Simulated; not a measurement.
# As_Al-Te_O in Al2O3 (R-3c), charge −1, part 2 of 2

Aim: the structure, spin and electronic states of As_Al-Te_O in Al2O3 (R-3c) with charge −1. The model is a cell of 80 host atoms with 1 Al and 1 O taken out and 1 As and 1 Te put in.

Plane-wave PAW DFT, PBEsol; relaxation and single points of a defect supercell at fixed charge in a uniform background.

So far. Step 2 (Relaxing the atoms, PBEsol): Among the bonds that opened: O18–As2 1.97 to 2.99 Å; O47–As2 1.97 to 2.81 Å.

### 3. Single point on the relaxed structure

Level of this step: plane-wave PAW DFT, PBEsol; single point of a charged defect supercell on the structure relaxed with PBEsol; PAW set soft_1.

The relaxed structure is kept and the sampling changed to a 2×2×2 shifted mesh. This run also reports how far each state near the gap is spread, and the spin density at the nuclei.

The sampling is now a 2×2×2 shifted mesh.

The input, qm1_M1.point/input.yaml:

```yaml
crystal:
  checkpoint: "../qm1_M1.relax.run"
  host: checkpoint
total_charge: -1
basis:
  ecutwfc: 420
  xc_grid: 2
hamiltonian:
  xc: pbesol
  pseudopotentials: { kind: paw, paw: { folder: soft_1 }, xc_functional: pbe }
kpoints:
  mp_grid: { grid: [2, 2, 2], shift: [0.5, 0.5, 0.5] }
magnetization:
  spin_polarized: true
  initial_magnetization: 1
  spin_locking: { lock_magnetization: hard }
scf:
  occupations: { method: fermi_dirac, width: 0.01 }
  max_iter: 60
output:
  forces: true
  eigenvalues: true
  charged_corrections:
    epsilon: [3.29, 3.29, 3.26]
    static_epsilon: [9.66, 9.66, 11.75]
    defect_position: [0.525512, 0.35197, 0.449054]
  eigenstates: { localisation: true }
  populations: true
  efg: {}
  band_densities: [{ bands: [v1, v1] }, { bands: [c1, c1] }]
  write_density: true
  write_potential: true
  volumetric_format: npy
checkpoint:
  read: "../qm1_M1.relax.run"
  write: "../qm1_M1.point.run"
  compress: false
  write_wavefunctions: false
  write_every: 100000
```

Launch:

```sh
$ dft run input.yaml --threads 4 --pin off --max-ram 7536MiB --backend cpu --events-out ev --progress --plain --runs-dir out
```

Numbers of over 12 decimals in the logs are rounded to 6 here.

The log of the run:

```text
[...]
crystal.checkpoint: the structure is that of <dir>, a `relax` run, at its step 15: its result, under pbesol at a charge of -1 e; 80 atoms read, 0 with a starting moment; crystal.structure_sha256 for this input is
Te: output.efg is read without spin–orbit coupling, which moves field gradients at and beside such atoms by some per cent and up to a factor of two; PAW files take it under magnetization.noncollinear and magnetization.spin_orbit
[...]
Crystal: 80 atoms, lattice volume = 684.717 Å³
Basis set: ecut = 420 eV, 13355 PW (Γ), exchange–correlation on 144×144×144 points (8 copies of the dense FFT grid, shifted against one another)
Bands: 284, of which v1, the nominal top of the filled ones, is band 204 counted from 1 (203 counted from 0)
Symmetry: 1 space group operations
[...]
k-points: 4 of 8 (time reversal used)
[...]
Starting moments: Σ|m| = 1 μB on 80 of 80 sites; this step starts from the density that it was given
[...]
iter 1 solved again at ethr=5.55e-7 eV; its pass at ethr=3.10e-3 eV (dr2=2.26e-3 eV) is discarded
[...]
SCF iter   6: F=-54429.455708 eV  HF=-54429.455708 eV  |F-HF|=6.98e-10  |Δ(HF+E_count)|=   5.92e-9  Δρ=1.46e-6 (↑1.46e-6 ↓1.45e-6)  dr2=4.68e-8  dr2_m=2.56e-10  M=1.000 μB ∫|m|=1.070 μB  ethr=2.46e-11  ⟨swp⟩=13.1  Hψ=18413  notcnv=0
SCF 1 converged in 6 iterations: F = -54429.455708 eV  dr2 = 4.68e-8
[...]
SCF converged after 6 iterations
Stability checked in part: among states of this total moment the steps that led to this state did not find it unstable. No probe was made; neither looks for a lower state of another moment (fixed_total_moment; see scf.lower_state_search)
Magnetization: 1.0000 μB (204.0000 up, 203.0000 down)
Absolute magnetization: 1.0713 μB (∫|ρ↑−ρ↓|, with the PAW one-centre terms)
[...]
Per-site moments (μB) at R_I (Å): [(-0.000329556, 0.775531), (0.158317, 0.790779), (1.798555762198369e-5, 0.763547), [... 77 left out ...]
Free energy (F): -54429.455708 eV
[...]
Internal energy: -54429.455708 eV  (E = F + TS)
E sigma→0 (E₀):  -54429.455708 eV
Fermi energy:    12.525424 (↑ 13.421417, ↓ 11.826044) eV
[...]
--- Forces (eV/Å), atoms counted from 1 ---
  atom   1  Al    -0.00735378     0.00310671     0.00697674
  atom   2  As    -0.04486608     0.04801114    -0.02101602
  [... 13 atoms left out ...]
  atom  16  O      0.01393162     0.02887663    -0.00551006
  [... 1 atom left out ...]
  atom  18  O     -0.00613195    -0.00365012     0.00061691
  [... 1 atom left out ...]
  atom  20  O      0.02657341    -0.02096951     0.03273222
  [... 5 atoms left out ...]
  atom  26  O      0.06202228    -0.03099115     0.01450774
  [... 14 atoms left out ...]
  atom  41  Al     0.00170554    -0.02194743     0.00230298
  [... 5 atoms left out ...]
  atom  47  O      0.00330698    -0.00757114    -0.00674342
  [... 1 atom left out ...]
  atom  49  Te     0.03851790     0.04916034     0.03843714
  [... 3 atoms left out ...]
  atom  53  Al     0.01214192     0.00625299     0.00746850
  atom  54  Al     0.01075389     0.01413934    -0.01471257
  [... 26 atoms left out ...]
  max |Σ_I F_I| component: 1.79e-5 eV/Å
--- PAW observables at the nuclei: V_zz in 10²¹ V/m², potentials from the cell's mean, atoms counted from 1 ---
  [... 2 lines on atoms farther from the defect left out ...]
  atom   2  As V_zz =   +33.214302   η = 0.4758   by run symmetry: allowed
            electrostatic potential = -4517.956681 V   contact ρ = 240957.616201 e/Å³   contact ρ_s (e/Å³): all electrons -0.029289, valence +0.002612
  [... 26 lines on atoms farther from the defect left out ...]
  atom  16  O  V_zz =    +4.201031   η = 0.6999   by run symmetry: allowed
[...]
atom  18  O  V_zz =    -5.685258   η = 0.4468   by run symmetry: allowed
[...]
atom  20  O  V_zz =    +3.453195   η = 0.2161   by run symmetry: allowed
[...]
atom  26  O  V_zz =    -3.217667   η = 0.6610   by run symmetry: allowed
[...]
atom  41  Al V_zz =    -3.826501   η = 0.3623   by run symmetry: allowed
[...]
atom  47  O  V_zz =    -7.040365   η = 0.4622   by run symmetry: allowed
[...]
atom  49  Te V_zz =   +51.874401   η = 0.1525   by run symmetry: allowed
[...]
atom  53  Al V_zz =    -3.815567   η = 0.6345   by run symmetry: allowed
[...]
atom  54  Al V_zz =    -2.874199   η = 0.4306   by run symmetry: allowed
[...]
F Makov-Payne    = n/a  (the rows are of the electrons' constant alone; dft place-levels tells what screens the charge)
[...]
--- Band table (eV; the first three rows and the last of 8) ---
[...]
[... further k-points left out ...]
--- Löwdin populations: 80 sites ---
  site symbol       q [e]    m [muB]
     0     Al      1.7835    -0.0004
     1     As     14.4669     0.6203
  [... 13 atoms left out ...]
    15      O      6.7897     0.0006
  [... 1 atom left out ...]
    17      O      6.8393     0.0037
  [... 1 atom left out ...]
    19      O      6.7480     0.0290
  [... 5 atoms left out ...]
    25      O      6.7669     0.0337
  [... 14 atoms left out ...]
    40     Al      1.9634     0.0045
  [... 5 atoms left out ...]
    46      O      6.8201     0.0117
  [... 1 atom left out ...]
    48     Te     15.4877     0.0154
  [... 3 atoms left out ...]
    52     Al      1.9074     0.0103
    53     Al      1.9181     0.0189
  [... 26 atoms left out ...]
  spilling = 0.007972 (of n_electrons = 407.000000)
--- Band densities, each state counted as filled ---
  window                                       electrons  max residual (eV)  cut levels
  bands: [v1, v1]                    1.000000 + 1.000000             6.1e-5           0
  bands: [c1, c1]                    1.000000 + 1.000000             1.0e-4           0
```

It took 2.4 min on 4 threads of Arm Neoverse V1, shared host; peak memory 4.2 GiB.

The column dr2 measures how far the density is from self-consistency, as an energy; F and HF (Harris–Foulkes) agree once it is small.

Under PBEsol at a 2×2×2 shifted mesh the largest force component on this structure is 0.16 eV/Å, so it isn't at rest in these settings.

States next to the filling edge at the first k-point, on the run's own zero (eigenstates.tsv). The participation number counts the atoms that a state is spread over, of 80; bands count from 0.

```csv
spin,band,energy (eV),occupation,participation,largest share on,share
down,197,8.243,1.00,13.5,O47,0.18
down,198,8.406,1.00,7.4,O18,0.33
down,199,8.745,1.00,13.0,O26,0.15
down,200,9.896,1.00,7.4,Te49,0.31
down,201,10.498,1.00,6.1,Te49,0.35
down,202,10.663,1.00,8.3,As2,0.25
down,203,12.862,0.00,4.7,As2,0.43
down,204,14.713,0.00,57.8,Te49,0.06
down,205,14.967,0.00,13.2,As2,0.20
down,206,15.746,0.00,10.6,As2,0.23
down,207,16.156,0.00,67.7,Al54,0.03
up,198,8.387,1.00,7.5,O18,0.33
up,199,8.686,1.00,13.4,O26,0.15
up,200,9.873,1.00,7.4,Te49,0.31
up,201,10.400,1.00,8.9,Te49,0.27
up,202,10.477,1.00,10.7,As2,0.19
up,203,12.183,1.00,4.9,As2,0.42
up,204,14.655,0.00,24.8,Te49,0.12
up,205,14.851,0.00,26.6,As2,0.14
up,206,15.587,0.00,9.5,As2,0.25
up,207,16.138,0.00,64.5,Al54,0.04
up,208,16.300,0.00,19.9,Al53,0.12
```

Under PBEsol at the first k-point of a 2×2×2 shifted mesh, the highest filled state is spin up, spread over 5 of 80 atoms, and the lowest empty one, 0.68 eV above it, is spin down, spread over 5 of 80 atoms.

Valence electrons by atom (Löwdin), nearest atoms first, with the excess over far atoms of the same element, which can also hold differences between inequivalent host sites (the log counts sites from 0):

```csv
atom,distance from the centre (Å),electrons,excess
Te49,0.75,15.488,-
As2,1.59,14.467,-
O18,2.39,6.839,0.058
O47,2.46,6.820,0.038
Al53,2.48,1.907,0.158
O20,2.56,6.748,-0.034
O26,2.66,6.767,-0.015
Al54,2.83,1.918,0.169
```

The largest moments in the atoms' spheres: As2 0.16, O25 0.09, O38 0.05, O26 0.03, O20 0.03, Te49 0.01 μB.

Isotropic hyperfine couplings from the contact spin densities (Fermi contact term with core polarisation, no dipolar part), the largest:

```csv
atom,isotope,distance from the centre (Å),contact spin density (e/Å³),A (MHz)
O38,17O,3.62,0.675,-60.7
O25,17O,3.25,0.614,-55.1
Te49,125Te,0.75,0.210,-44.2
Al54,27Al,2.83,0.244,42.1
Al63,27Al,3.12,0.0756,13.1
Al53,27Al,2.48,0.0753,13.0
O58,17O,3.54,0.120,-10.8
Al41,27Al,2.87,0.0605,10.4
Al21,27Al,3.79,0.0605,10.4
Al22,27Al,5.14,0.0421,7.3
```

Spin density in the ab plane at fractional z = 0.449, through the centre, with atoms of As and O and Al and Te within 0.45 Å of it.

Values in e/Å³, 13 rows by 16 columns, each cell a mean:
```
0.00 0.00 0.00 0.00 0.00 0.00 0.00 0.00 0.00 0.00 0.00 0.00 0.00 0.00 0.00 0.00
0.00 0.00 0.00 0.00 0.00 0.00 0.00 0.00 0.00 0.00 0.00 0.00 0.00 0.00 0.00 0.00
0.00 0.00 0.01 0.00 0.00 0.00 0.00 0.00 0.00 0.00 0.00 0.00 0.00 0.00 0.00 0.00
0.00 0.00 0.00 0.00 0.01 0.01 0.01 0.00 0.00 0.00 0.00 0.00 0.00 0.00 0.00 0.00
0.00 0.00 0.00 0.00 0.02 0.09 0.06 0.01 0.00 0.00 0.00 0.00 0.00 0.00 0.00 0.00
0.00 0.00 0.01 0.00 0.02 0.04 0.14 0.10 0.02 0.00 0.00 0.00 0.00 0.00 0.00 0.00
0.00 0.01 0.01 0.02 0.04 0.09 0.04 0.07 0.04 0.01 0.00 0.00 0.00 0.00 0.00 0.00
0.00 0.00 0.00 0.00 0.00 0.05 0.08 0.02 0.01 0.00 0.00 0.00 0.00 0.00 0.00 0.00
0.00 0.00 0.00 0.00 0.00 0.00 0.01 0.01 0.00 0.00 0.00 0.01 0.00 0.00 0.00 0.00
0.00 0.00 0.00 0.00 0.00 0.00 0.00 0.00 0.00 0.01 0.01 0.01 0.01 0.00 0.00 0.00
0.00 0.00 0.00 0.00 0.00 0.00 0.00 0.00 0.00 0.01 0.01 0.00 0.00 0.00 0.00 0.00
0.00 0.00 0.00 0.00 0.00 0.00 0.00 0.00 0.00 0.00 0.00 0.00 0.00 0.00 0.00 0.00
0.00 0.00 0.00 0.00 0.00 0.00 0.00 0.00 0.00 0.00 0.00 0.00 0.00 0.00 0.00 0.00
```
Columns run along a (10.3 Å), rows up along b (10.3 Å). Atoms in or near the plane, at fractional coordinates: As at (0.37, 0.53), O at (0.13, 0.27), Al at (0.43, 0.93), O at (0.11, 0.79), Al at (0.93, 0.43), Te at (0.62, 0.30), Al at (0.92, 0.93), O at (0.62, 0.77).

Valence density in the ab plane at fractional z = 0.449, through the centre, with atoms of As and O and Al and Te within 0.45 Å of it. It is the smooth field of the valence electrons, not physical close to the nuclei.

Ten steps, logarithmic in the rise over the least value, from '0' (0 e/Å³) to '9' (23 e/Å³), each cell a mean:
```
00001343210000000013442100000
11000122210000000001232110000
22321011111000122211111110000
23554210112110124542111111100
13566421123321124665311123211
01356531123432112566421134421
10123321112333101244421113332
10001111111122100012210001221
01110112222111000011100000000
01222112355310000112100000000
01344312379841000123321000000
00245431259973100013432100000
00124432125763210002332110000
00012221111233322110121110000
12211111000112334321101111000
13443210110001246763110112110
13566421122110147886321123321
11367531123321125787421123432
11134532113332112455421112332
10012221001222111223211001122
00011100000111100111110000001
00112110000000000111100000000
00023321000000000123210000000
00013443110000000134431100000
```
Columns run along a (10.3 Å), rows up along b (10.3 Å). Atoms in or near the plane, at fractional coordinates: As at (0.37, 0.53), O at (0.13, 0.27), Al at (0.43, 0.93), O at (0.11, 0.79), Al at (0.93, 0.43), Te at (0.62, 0.30), Al at (0.92, 0.93), O at (0.62, 0.77).

Electrostatic potential energy in the ab plane at fractional z = 0.449, through the centre, with atoms of As and O and Al and Te within 0.45 Å of it. With pseudopotentials it is smooth inside the atoms' cores, unlike the true potential.

Ten even steps from '0' (-22 eV) to '9' (14 eV), each cell a mean:
```
99999646754665799996247646656
79999988864897579999878747985
57789988886588568899988875785
55114887888654454247888887544
76100477677777674001676777776
88610177676568888300376675588
98886688878768988852488777679
98889998888999988788999889999
98778887667899987678999999999
99877886466579998767899999999
99844787489857999876788888899
99940278569974899997468754578
89984269855764689999778745655
68999889997544667899999855996
47899988999887511258999975687
46436887789998503523799987654
67200476678999714992378887776
88600067666799951596058886468
98873268877679986211048998658
98888899999889998753468999999
98777899999999998888888999999
99877789999999998888899999999
99986578888899999876898888999
99997237864568999983368755679
```
Columns run along a (10.3 Å; values clipped at the 3rd and 97th percentile), rows up along b (10.3 Å). Atoms in or near the plane, at fractional coordinates: As at (0.37, 0.53), O at (0.13, 0.27), Al at (0.43, 0.93), O at (0.11, 0.79), Al at (0.93, 0.43), Te at (0.62, 0.30), Al at (0.92, 0.93), O at (0.62, 0.77).

From the caveats of place-levels on the PBEsol run of this state at a 2×2×2 shifted mesh, each cut to its opening words:

- charge −1 (1 μB): it parts from the run at its places by a charge that spreads by about 1.4 Å along one vector (1.4 Å or more is wide), by the spins about the atoms, where the [...]
- charge −1 (1 μB): its displacements don't fall off away from the defect: farther atoms stand 0.041 Å off the host's places

### 4. Outcome

| Property | Result |
| --- | --- |
| charge | −1 |
| total moment | 1.00 μB, locked in the input |
| energy gained in the first finished relaxation of this state as set up | 21.31 eV, from the randomly displaced start |
| largest displacement from the ideal sites | 0.91 Å |
| atoms nearest to the centre | Te 0.75, As 1.59, O 2.39, O 2.46, Al 2.48, O 2.56 Å |
| correction by place-levels, image charge and alignment (PBEsol) | -0.44 eV |
| highest filled state at the first k-point | spin up, spread over 5 of 80 atoms |
| lowest empty state at the first k-point | 0.68 eV above it, spin down, spread over 5 of 80 atoms |

At charge −1 the cell relaxes by 21.31 eV from its start (a figure that depends in part on that start) in its first finished relaxation; after the last one (PBEsol) atoms stand up to 0.91 Å from the ideal sites; at the first k-point the highest filled state is spread over 5 of 80 atoms and the lowest empty one lies 0.68 eV above it. place-levels (PBEsol) holds charge −1 at 1 μB, and puts (0/−1) at 4.66 eV above the valence top, with a gap of 6.04 eV. The energy fell by 21.314 eV from the randomly displaced start; against the sites as typed, As2 ends farthest off, by 0.91 Å, once the mean shift is taken out. Against a neutral run at the same places, place-levels reads the difference in charge as wide (1.39 Å where it is widest against the cell, wide from 1.36 Å); the carrier so read can be that of either run. Keep in mind: PBEsol makes the gap too small and tends to spread out bound carriers; spin–orbit coupling, which can matter with heavy atoms, is left out; force components of up to 0.16 eV/Å remain in a run at the final settings.

[Logs are printed without paths, hosts, clocks, repeated set-up lines and the standing remarks that a program may print on its own settings, such as how far it seeks lower states.]

[Hosts, paths, dates, database ids (printed as entryN), source tags and the programs' standing remarks are cut or masked in the printed files.]

[A defect's name tells the site on which it was built; relaxed atoms can leave that site.]

[For some hosts the program warned that the k-mesh of the response run may be too coarse for force constants and the static dielectric constant; such warnings are not shown here.]
